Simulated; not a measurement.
# ZrIr (Pm-3m): a soft mode frozen in, part 2 of 3

Aim: this structure of ZrIr (Pm-3m) is to be tested for unstable modes, and one is followed downhill.

DFT PBEsol, scalar-relativistic, plane waves, PAW; PAW set soft_1.

So far, highest frequency on the path or at a solved wavevector (cm⁻¹): step 2 (phonons on a q mesh) 229. Also lowest frequency on the path (cm⁻¹): step 2 -65.9.

**5. Energy along the mode, all amplitudes (two of the runs are shown above)**

An imaginary frequency means negative curvature, so the energy should fall and then rise again as anharmonic terms take over.

Numbers from this step:

| Property | Result |
| --- | --- |
| depth at the lowest point sampled | 3.701 meV/atom |
| largest atomic shift at that point | 0.14 Å |

The energy from the parent by largest atomic shift:

| largest atomic shift (Å) | energy from the parent (meV/atom) |
| --- | --- |
| 0.0000 | 0 |
| 0.0400 | -0.892 |
| 0.0800 | -2.75 |
| 0.1400 | -3.70 |
| 0.2200 | 5.93 |

Displacement at unit largest shift by atom:

| atom | x (Å) | y (Å) | z (Å) | size |
| --- | --- | --- | --- | --- |
| Zr1 | 0.000 | 0.000 | -0.247 | 0.247 |
| Zr2 | 0.000 | 0.000 | 0.247 | 0.247 |
| Zr3 | 0.000 | 0.000 | 0.247 | 0.247 |
| Zr4 | 0.000 | 0.000 | -0.247 | 0.247 |
| Ir5 | -0.707 | -0.707 | 0.000 | 1.000 |
| Ir6 | 0.707 | 0.707 | 0.000 | 1.000 |
| Ir7 | 0.707 | 0.707 | 0.000 | 1.000 |
| Ir8 | -0.707 | -0.707 | 0.000 | 1.000 |

The lowest of the steps tried is at 0.14 Å, 3.70 meV/atom below the parent; the bottom of the well need not coincide with a step.

**6. Relaxing from the distorted cell**

Starting from the lowest point found, all atoms and the cell are let go, so that strain and other modes of the same symmetry can join in.

Contents of input.yaml:

```yaml
crystal:
  lattice:
    - [-3.2669493626, 3.2669493626, 0.0]
    - [-3.2669493626, -3.2669493626, -3.2669493626]
    - [-3.2669493626, -3.2669493626, 3.2669493626]
  atoms:
    - { symbol: Zr, position: [0.5, 0.2552968338, 0.7447031662] }
    - { symbol: Zr, position: [0.0, -0.0052968338, 0.5052968338] }
    - { symbol: Zr, position: [0.5, 0.7447031662, 0.2552968338] }
    - { symbol: Zr, position: [0.0, 0.5052968338, -0.0052968338] }
    - { symbol: Ir, position: [0.5, 0.765150977, 0.765150977] }
    - { symbol: Ir, position: [0.0, 0.484849023, 0.484849023] }
    - { symbol: Ir, position: [0.5, 0.234849023, 0.234849023] }
    - { symbol: Ir, position: [0.0, 0.015150977, 0.015150977] }
kpoints:
  mp_grid: { grid: [8, 8, 8] }
hamiltonian:
  xc: pbesol
  pseudopotentials: { kind: paw, paw: { folder: soft_1 }, xc_functional: pbe }
scf:
  occupations: { method: methfessel_paxton, width: 0.2 }
output:
  forces: true
  stress: true
  eigenvalues: true
relax:
  adjacent_minimum: "off"
  f_tol: 0.002
  max_steps: 120
  cell: { stress_tol: 0.03 }
```

Launch:

```
dft run input.yaml --threads 4 --pin off --max-ram 10240MiB --backend cpu --events-out ev --progress --plain --runs-dir out
```

Numbers of over 12 decimals in the logs are rounded to 6 here.

The log of the run:

```text
[...]
Crystal: 8 atoms, lattice volume = 139.472 Å³
Basis set: ecut = 420 eV, 2715 PW (Γ), exchange–correlation on 64×80×80 points (8 copies of the dense FFT grid, shifted against one another)
Bands: 70, of which v1, the nominal top of the filled ones, is band 58 counted from 1 (57 counted from 0)
Symmetry: 8 space group operations
[...]
k-points: 105 of 512
[...]
SCF iter   1: F=—  HF=-63727.349685 eV  |F-HF|=—  |Δ(HF+E_count)|=         —  Δρ=1.28e-1  dr2=3.84e1  ethr=3.10e-3  ⟨swp⟩=4.9  Hψ=22575  notcnv=0
[...]
SCF iter   8: F=-63722.529631 eV  HF=-63722.529631 eV  |F-HF|=1.44e-8  |Δ(HF+E_count)|=   3.92e-8  S|Δr|=    0.00e0  Δρ=2.69e-6  dr2=1.83e-8  ethr=8.62e-11  ⟨swp⟩=9.6  Hψ=29870  notcnv=0
SCF 1 converged in 8 iterations: F = -63722.529631 eV  dr2 = 1.83e-8
[...]
relax step   1: F+E_penalty+E_count = -63722.52963094 eV  Δ(F+E_penalty+E_count) = +0.000e0 eV  max|allowed force component| = 2.174e-1 eV/Å  Δτ_max = 0.0000 Å  P = +0.903 GPa  Ω = 139.472 Å³  (8 SCF iters, dr2 threshold 1.00e-7 eV, accepted)
Crystal: 8 atoms, lattice volume = 141.802 Å³
Basis set: ecut = 420 eV, 2783 PW (Γ), exchange–correlation on 64×80×80 points (8 copies of the dense FFT grid, shifted against one another)
[...]
iter 1 solved again at ethr=8.63e-4 eV; its pass at ethr=3.10e-3 eV (dr2=1.00e0 eV) is discarded
[...]
SCF iter   6: F=-63722.583474 eV  HF=-63722.583474 eV  |F-HF|=2.10e-7  |Δ(HF+E_count)|=   1.79e-6  S|Δr|=    0.00e0  Δρ=1.66e-5  dr2=4.48e-7  ethr=6.90e-10  ⟨swp⟩=6.6  Hψ=31560  notcnv=0
SCF 2 converged in 6 iterations: F = -63722.583474 eV  dr2 = 4.48e-7
relax step   2: F+E_penalty+E_count = -63722.58347389 eV  Δ(F+E_penalty+E_count) = -5.384e-2 eV  max|allowed force component| = 4.690e-1 eV/Å  Δτ_max = 0.1398 Å  P = -3.081 GPa  Ω = 141.802 Å³  energy of the carried Pulay correction = -3.976e-4 eV  (6 SCF iters, dr2 threshold 8.00e-7 eV, accepted)
Crystal: 8 atoms, lattice volume = 140.590 Å³
Basis set: ecut = 420 eV, 2779 PW (Γ), exchange–correlation on 64×80×80 points (8 copies of the dense FFT grid, shifted against one another)
[...]
SCF iter   5: F=-63722.683107 eV  HF=-63722.683108 eV  |F-HF|=3.31e-7  |Δ(HF+E_count)|=   5.73e-6  S|Δr|=    0.00e0  Δρ=2.49e-5  dr2=7.96e-7  ethr=6.90e-10  ⟨swp⟩=4.8  Hψ=33278  notcnv=0
SCF 3 converged in 5 iterations: F = -63722.683107 eV  dr2 = 7.96e-7
relax step   3: F+E_penalty+E_count = -63722.68310741 eV  Δ(F+E_penalty+E_count) = -9.963e-2 eV  max|allowed force component| = 3.014e-1 eV/Å  Δτ_max = 0.0383 Å  P = -1.251 GPa  Ω = 140.590 Å³  energy of the carried Pulay correction = -1.916e-4 eV  (5 SCF iters, dr2 threshold 8.00e-7 eV, accepted)
[... from here on, the SCF cycles and remarks between the steps are left out ...]
relax step   4: F+E_penalty+E_count = -63722.71530190 eV  Δ(F+E_penalty+E_count) = -3.219e-2 eV  max|allowed force component| = 3.061e-1 eV/Å  Δτ_max = 0.1049 Å  P = +0.422 GPa  Ω = 139.531 Å³  energy of the carried Pulay correction = -1.021e-5 eV  (6 SCF iters, dr2 threshold 8.00e-7 eV, accepted)
relax step   5: F+E_penalty+E_count = -63722.77084905 eV  Δ(F+E_penalty+E_count) = -5.555e-2 eV  max|allowed force component| = 1.162e-1 eV/Å  Δτ_max = 0.0780 Å  P = +0.569 GPa  Ω = 139.148 Å³  energy of the carried Pulay correction = +5.591e-5 eV  (6 SCF iters, dr2 threshold 8.00e-7 eV, accepted)
relax step   6: F+E_penalty+E_count = -63722.66558526 eV  Δ(F+E_penalty+E_count) = +1.053e-1 eV  max|allowed force component| = 1.018e-1 eV/Å  Δτ_max = 0.1983 Å  P = +2.191 GPa  Ω = 138.070 Å³  energy of the carried Pulay correction = +2.425e-4 eV  (6 SCF iters, dr2 threshold 8.00e-7 eV, rejected (line search))
relax step   7: F+E_penalty+E_count = -63722.82098369 eV  Δ(F+E_penalty+E_count) = -5.013e-2 eV  max|allowed force component| = 8.604e-2 eV/Å  Δτ_max = 0.0731 Å  P = -1.124 GPa  Ω = 139.967 Å³  energy of the carried Pulay correction = -8.509e-5 eV  (10 SCF iters, accepted)
relax step   8: F+E_penalty+E_count = -63722.83406453 eV  Δ(F+E_penalty+E_count) = -1.308e-2 eV  max|allowed force component| = 7.576e-2 eV/Å  Δτ_max = 0.0973 Å  P = +0.789 GPa  Ω = 138.501 Å³  energy of the carried Pulay correction = +1.677e-4 eV  (6 SCF iters, dr2 threshold 8.00e-7 eV, accepted)
relax step   9: F+E_penalty+E_count = -63722.84185173 eV  Δ(F+E_penalty+E_count) = -7.787e-3 eV  max|allowed force component| = 9.290e-3 eV/Å  Δτ_max = 0.0115 Å  P = -0.023 GPa  Ω = 139.132 Å³  energy of the carried Pulay correction = +5.858e-5 eV  (5 SCF iters, dr2 threshold 8.00e-7 eV, accepted)
relax step  10: F+E_penalty+E_count = -63722.84190482 eV  Δ(F+E_penalty+E_count) = -5.309e-5 eV  max|allowed force component| = 2.082e-3 eV/Å  Δτ_max = 0.0011 Å  P = -0.005 GPa  Ω = 139.136 Å³  energy of the carried Pulay correction = +5.786e-5 eV  (5 SCF iters, dr2 threshold 2.32e-8 eV, accepted)
relax step  11: F+E_penalty+E_count = -63722.84191018 eV  Δ(F+E_penalty+E_count) = -5.360e-6 eV  max|allowed force component| = 5.160e-4 eV/Å  Δτ_max = 0.0003 Å  P = +0.008 GPa  Ω = 139.130 Å³  energy of the carried Pulay correction = +5.901e-5 eV  (4 SCF iters, dr2 threshold 2.48e-9 eV, accepted)
[...]
SCF iter   5: F=-63722.841716 eV  HF=-63722.841716 eV  |F-HF|=2.18e-11  |Δ(HF+E_count)|=  2.91e-11  S|Δr|=    0.00e0  Δρ=7.48e-8  dr2=7.18e-12  ethr=1.00e-12  ⟨swp⟩=5.7  Hψ=33226  notcnv=0
SCF 12 converged in 5 iterations: F = -63722.841716 eV  dr2 = 7.18e-12
relax step  12: F+E_penalty+E_count = -63722.84171554 eV  Δ(F+E_penalty+E_count) = +1.946e-4 eV  max|allowed force component| = 6.093e-4 eV/Å  Δτ_max = 0.0000 Å  P = +0.005 GPa  Ω = 139.130 Å³  stress off target by 8.58e-3 GPa  SCF on the basis re-selected at this cell (its energy is not comparable with the rows above)  (5 SCF iters)
basis re-selected at this cell: Δ(F+E_penalty+E_count) = +1.946e-4 eV, ΔP = -0.002 GPa vs the last step (what re-selecting the basis moved, of the pressure what is left beyond the Pulay correction that the steps carried, after the strain that the cell walked since its last selection, with what the two solves' SCF thresholds leave and, on support functions, any second-order correction that the steps lacked; it is no m [...]
SCF converged after 5 iterations
[...]
Free energy (F): -63722.841716 eV
[...]
Internal energy: -63722.838671 eV  (E = F + TS)
E sigma→0 (E₀):  -63722.840954 eV
Entropy (-TS):   -0.003044 eV (-0.381 meV/atom)
Fermi energy:    19.701470 eV
[...]
--- Forces (eV/Å), atoms counted from 1 ---
  atom   1  Zr     0.00001396     0.00001396    -0.00000848
  atom   2  Zr    -0.00001396    -0.00001396     0.00000848
  atom   3  Zr     0.00001396     0.00001396     0.00000848
  atom   4  Zr    -0.00001396    -0.00001396    -0.00000848
  atom   5  Ir    -0.00060927    -0.00060927     0.00000000
  atom   6  Ir     0.00060927     0.00060927     0.00000000
  atom   7  Ir    -0.00059025    -0.00059025     0.00000000
  atom   8  Ir     0.00059025     0.00059025     0.00000000
  max |Σ_I F_I| component: 8.67e-19 eV/Å
--- Stress (GPa, compression-positive) ---
        0.007765      -0.000818       0.000000
       -0.000818       0.007765       0.000000
        0.000000       0.000000       0.000493
  P = ⅓ Tr σ = 0.0053 GPa (0.053 kbar)
--- Band table (eV; the first three rows and the last of 105) ---
  k-point 0: bands = [... 54 lower, 18.8152, 18.9078, 19.2298, 19.8626, 20.4280, 20.5312, 20.6809, 20.7061, ... 8 higher]
  k-point 1: bands = [... 54 lower, 18.5117, 18.7148, 19.2759, 19.7021, 20.4923, 20.5446, 20.6424, 20.7464, ... 8 higher]
  k-point 2: bands = [... 54 lower, 18.3368, 18.4212, 19.3987, 19.4671, 20.2322, 20.5512, 20.7014, 20.9012, ... 8 higher]
  k-point 104: bands = [... 54 lower, 18.5164, 18.5164, 18.6174, 18.6174, 19.0706, 19.0706, 20.1040, 20.1040, ... 8 higher]
--- Relaxed structure (11 steps of the walk, 10 accepted, 1 SCFs on fresh bases) ---
  F+E_penalty+E_count = -63722.84171554 eV   max|allowed force component| = 6.093e-4 eV/Å   (the final SCF, on the basis selected at the relaxed cell)
  cell:  # Å, volume = 139.1295 Å³
    - [-3.291476, 3.291476, 0.0]
    - [-3.480146, -3.480146, -3.036484]
    - [-3.480146, -3.480146, 3.036484]
  atoms:
    - { symbol: Zr, position: [0.500000, 0.260604, 0.760605] }
    - { symbol: Zr, position: [0.0, -0.010604, 0.489395] }
    - { symbol: Zr, position: [0.500000, 0.760605, 0.260604] }
    - { symbol: Zr, position: [0.0, 0.489395, -0.010604] }
    - { symbol: Ir, position: [0.500000, 0.771476, 0.771476] }
    - { symbol: Ir, position: [0.0, 0.478524, 0.478524] }
    - { symbol: Ir, position: [0.500000, 0.271479, 0.271479] }
    - { symbol: Ir, position: [0.0, -0.021479, -0.021479] }
```

It took 2.9 min on 4 threads of Arm Neoverse V2, shared host; peak memory 1 GiB.

Relaxation path:

| step | energy less that of the first step (eV) | largest force component (eV/Å) | pressure (GPa) | volume (Å³) |
| --- | --- | --- | --- | --- |
| 1 | 0.0000 | 0.2174 | 0.90 | 139.47 |
| 2 | -0.0538 | 0.4690 | -3.08 | 141.80 |
| 3 | -0.1535 | 0.3014 | -1.25 | 140.59 |
| 4 | -0.1857 | 0.3061 | 0.42 | 139.53 |
| 5 | -0.2412 | 0.1162 | 0.57 | 139.15 |
| 6 | -0.1360 | 0.1018 | 2.19 | 138.07 |
| 7 | -0.2914 | 0.0860 | -1.12 | 139.97 |
| 8 | -0.3044 | 0.0758 | 0.79 | 138.50 |
| 9 | -0.3122 | 0.0093 | -0.02 | 139.13 |
| 10 | -0.3123 | 0.0021 | 0.00 | 139.14 |
| 11 | -0.3123 | 0.0005 | 0.01 | 139.13 |
| 12* | -0.3121 | 0.0006 | 0.01 | 139.13 |

Relaxation steps marked * repeat the geometry before them on a plane-wave basis chosen anew for their cell, so energy and pressure can jump there. Relaxation step 6 was tried and not accepted.

Forces are held to the 8 operations that the run works with; a distortion that breaks them can't arise in this run.

| cell as run | before | after | change |
| --- | --- | --- | --- |
| a (Å) | 4.620 | 4.655 | +0.8 % |
| b (Å) | 5.659 | 5.783 | +2.2 % |
| c (Å) | 5.659 | 5.783 | +2.2 % |
| α (°) | 70.53 | 63.35 | -10.2 % |
| volume (Å³/atom) | 17.43 | 17.39 | -0.2 % |

The atoms that moved most (Å, as changes of fractional coordinates times the final cell):

| atom | dx | dy | dz | length |
| --- | --- | --- | --- | --- |
| Ir7 | -0.255 | -0.255 | 0.000 | 0.361 |
| Ir8 | 0.255 | 0.255 | 0.000 | 0.361 |
| Zr3 | -0.074 | -0.074 | -0.032 | 0.109 |
| Zr4 | 0.074 | 0.074 | 0.032 | 0.109 |
| Zr2 | 0.074 | 0.074 | -0.032 | 0.109 |
| Zr1 | -0.074 | -0.074 | 0.032 | 0.109 |
| Ir6 | 0.044 | 0.044 | 0.000 | 0.062 |
| Ir5 | -0.044 | -0.044 | 0.000 | 0.062 |

Final coordinates:

```
Zr Ir
1.0
    -3.29148    3.29148    0.00000
    -3.48015   -3.48015   -3.03648
    -3.48015   -3.48015    3.03648
Zr Ir
4 4
Direct
  0.50000 0.26060 0.76061
  0.00000 0.98940 0.48939
  0.50000 0.76061 0.26060
  0.00000 0.48939 0.98940
  0.50000 0.77148 0.77148
  0.00000 0.47852 0.47852
  0.50000 0.27148 0.27148
  0.00000 0.97852 0.97852
```

Numbers from this step:

```
pressure        : 0.005341 GPa
volume per atom : 17.39 Å³
```

The distorted start has space group Cmcm; the relaxation ends in Pmma.

**7. The new phase in its own primitive cell**

The relaxed structure is symmetrised, reduced to its primitive cell and relaxed tightly, as its phonons need.

System of this step: ZrIr (Pmma). Symmetry: Pmma, No. 51, orthorhombic system. Conventional cell: a = 4.655 Å, b = 3.036 Å, c = 4.922 Å, α = 90.00°, β = 90.00°, γ = 90.00°. Nearest to Zr lie 8 Ir at 2.80 to 2.98 Å and 2 Zr at 3.04 Å. Ir has 8 Zr at 2.80 to 2.98 Å and 4 Ir at 3.04 to 3.09 Å nearest. Farther neighbours are not listed.

input.yaml, the sections that differ from step 6:

```yaml
crystal:
  lattice:
    - [4.6548501261, 0.0, 0.0]
    - [0.0, 3.0364842423, 0.0]
    - [0.0, 0.0, 4.9216703758]
  atoms:
    - { symbol: Zr, position: [0.25, 0.5, 0.7712087798] }
    - { symbol: Zr, position: [0.75, 0.5, 0.2287912202] }
    - { symbol: Ir, position: [0.25, 0.0, 0.292955223] }
    - { symbol: Ir, position: [0.75, 0.0, 0.707044777] }
kpoints:
  mp_grid: { grid: [10, 14, 8] }
relax:
  adjacent_minimum: "off"
  f_tol: 0.001
  max_steps: 60
  cell: { stress_tol: 0.01 }
# hamiltonian, scf, output: as in step 6
```

The log of the run:

```text
[...]
Crystal: 4 atoms, lattice volume = 69.565 Å³
Basis set: ecut = 420 eV, 1349 PW (Γ), exchange–correlation on 64×48×72 points (8 copies of the dense FFT grid, shifted against one another)
Bands: 35, of which v1, the nominal top of the filled ones, is band 29 counted from 1 (28 counted from 0)
Symmetry: 8 space group operations
[...]
k-points: 240 of 1120
[...]
--- Relaxed structure (7 steps of the walk, 6 accepted, 1 SCFs on fresh bases) ---
[...]
cell:  # Å, volume = 69.5668 Å³
    - [4.650913, 0.0, 0.0]
    - [0.0, 3.033394, 0.0]
    - [0.0, 0.0, 4.931000]
  atoms:
    - { symbol: Zr, position: [0.25, 0.500000, 0.771822] }
    - { symbol: Zr, position: [0.75, 0.500000, 0.228178] }
    - { symbol: Ir, position: [0.25, 0.0, 0.294138] }
    - { symbol: Ir, position: [0.75, 0.0, 0.705862] }
[key lines of the parts left out:]
SCF converged after 5 iterations
Free energy (F): -31861.426134 eV
Fermi energy:    19.690400 eV
P = ⅓ Tr σ = 0.0002 GPa (0.002 kbar)
```

It took 50 s on 4 threads; peak memory 0.71 GiB; 3.3 min of CPU time.

The steps of the relaxation:

| step | energy less that of the first step (eV) | largest force component (eV/Å) | pressure (GPa) | volume (Å³) |
| --- | --- | --- | --- | --- |
| 1 | 0.0000 | 0.0233 | -0.01 | 69.56 |
| 2 | 0.0010 | 0.0779 | 0.00 | 69.52 |
| 3 | -0.0002 | 0.0210 | 0.00 | 69.58 |
| 4 | -0.0003 | 0.0077 | 0.04 | 69.55 |
| 5 | -0.0003 | 0.0008 | -0.02 | 69.57 |
| 6 | -0.0003 | 0.0006 | 0.01 | 69.56 |
| 7 | -0.0003 | 0.0000 | 0.00 | 69.57 |
| 8* | -0.0003 | 0.0000 | 0.00 | 69.57 |

Relaxation steps marked * repeat the geometry before them on a plane-wave basis chosen anew for their cell, so energy and pressure can jump there. Relaxation step 2 was tried and not accepted.

Forces are held to the 8 operations that the run works with; a distortion that breaks them can't arise in this run.

| conventional cell, symmetrised | before | after | change |
| --- | --- | --- | --- |
| a (Å) | 4.655 | 4.651 | -0.1 % |
| b (Å) | 3.036 | 3.033 | -0.1 % |
| c (Å) | 4.922 | 4.931 | +0.2 % |
| volume (Å³/atom) | 17.39 | 17.39 | +0.0 % |

The relaxed structure:

```cif
data_structure
_symmetry_space_group_name_H-M 'P 1'
_symmetry_Int_Tables_number 1
_cell_length_a 4.6509
_cell_length_b 3.0334
_cell_length_c 4.9310
_cell_angle_alpha 90.000
_cell_angle_beta 90.000
_cell_angle_gamma 90.000
_cell_volume 69.57
loop_
_atom_site_label
_atom_site_type_symbol
_atom_site_fract_x
_atom_site_fract_y
_atom_site_fract_z
_atom_site_occupancy
Zr1 Zr 0.25000 0.50000 0.77182 1
Zr2 Zr 0.75000 0.50000 0.22818 1
Ir3 Ir 0.25000 0.00000 0.29414 1
Ir4 Ir 0.75000 0.00000 0.70586 1
```

This step gave:

```
pressure : 1.56e-4 GPa
```

The largest force component left is 0.0059 meV/Å and the pressure is 0.000 GPa, within the tolerances set. The cell now holds 17.39 Å³/atom.

[end of part 2 of 3]

[Logs are printed without paths, hosts, clocks, repeated set-up lines and the standing remarks that a program may print on its own settings, such as how far it seeks lower states.]

[Hosts, paths, dates, database ids (printed as entryN), source tags and the programs' standing remarks are cut or masked in the printed files.]
